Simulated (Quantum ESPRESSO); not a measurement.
Records of electronic-structure calculations.

```xyz
5
Lattice="4.150 0.000 0.000 0.000 4.150 0.000 0.000 0.000 4.150" Properties=species:S:1:pos:R:3 pbc="T T T" subject="BaZrO3 (Pm-3m): modes at Γ and the response to a field" method="DFT LDA, scalar-relativistic, plane waves, PseudoDojo norm-conserving pseudopotentials" program="Quantum ESPRESSO 7.5" settings_of_one_run="cutoff 92 Ry, 8×8×8 k-mesh, fixed occupations, response threshold 1.00e-18, field response on, q point (0, 0, 0)" notes="These are harmonic frequencies at zero temperature: anharmonic shifts and linewidths and thermal expansion are left out. Spin-orbit coupling is left out, which can matter for the heavy elements here." space_group_after_relaxation="Pm-3m" volume_per_atom="14.3 Å³" gap_on_the_k_mesh="3.17 eV" highest_optical_zone_centre_mode_no_lo_to_term="524.5 cm⁻¹" lowest_optical_zone_centre_mode="97.6 cm⁻¹" highest_mode_moved_by_the_lo_to_term="713.9 cm⁻¹" mean_high_frequency_dielectric_constant="4.89" largest_born_charge_in_size_third_of_the_trace="6.11 e" mean_static_dielectric_constant="63.6" imaginary_optical_modes_at_the_zone_centre_no_q_mesh_in_this_session="none"
Ba    0.000    0.000    0.000
Zr    2.075    2.075    2.075
O     0.000    2.075    2.075
O     2.075    0.000    2.075
O     2.075    2.075    0.000
```

Measured cost of this study's runs, whether or not they are used above (LDA, BaZrO3, 5 atoms), on shared hosts:

| program | run | k-mesh | cutoff | hardware | runs | wall time |
| --- | --- | --- | --- | --- | --- | --- |
| Quantum ESPRESSO's pw.x | SCF | 4×4×4 | 92 Ry | 4 MPI ranks of AMD EPYC 7R43 (Zen 3) | 1 | 8.2 s |
| Quantum ESPRESSO's pw.x | cell relaxation | 6×6×6 | 110 Ry | 4 MPI ranks of AMD EPYC 7R43 (Zen 3) | 1 | 86 s |
| Quantum ESPRESSO's pw.x | SCF | 8×8×8 | 92 Ry | 4 MPI ranks of AMD EPYC 7R43 (Zen 3) | 1 | 30 s |
| Quantum ESPRESSO's ph.x | phonons by linear response | 8×8×8 | 92 Ry | 4 MPI ranks of AMD EPYC 7R43 (Zen 3) | 1 | 16 min |
| Quantum ESPRESSO's dynmat.x | zone-centre modes, IR and Raman | 8×8×8 | 92 Ry | 1 thread of AMD EPYC 7R43 (Zen 3) | 3 | 0.7 to 0.73 s each |
| Quantum ESPRESSO's dynmat.x | zone-centre modes, IR and Raman (altered settings) | 8×8×8 | 92 Ry | 1 thread of AMD EPYC 7R43 (Zen 3) | 1 | 0.7 s |

Each time is that of one step. Some steps read the files of earlier runs, which need not all be listed here.

[Host names and launcher messages were left out of these logs when they were recorded.]

[Logs are printed without paths, hosts, clocks, repeated set-up lines and the standing remarks that a program may print on its own settings, such as how far it seeks lower states.]

[Hosts, paths, dates, database ids (printed as entryN), source tags and the programs' standing remarks are cut or masked in the printed files.]
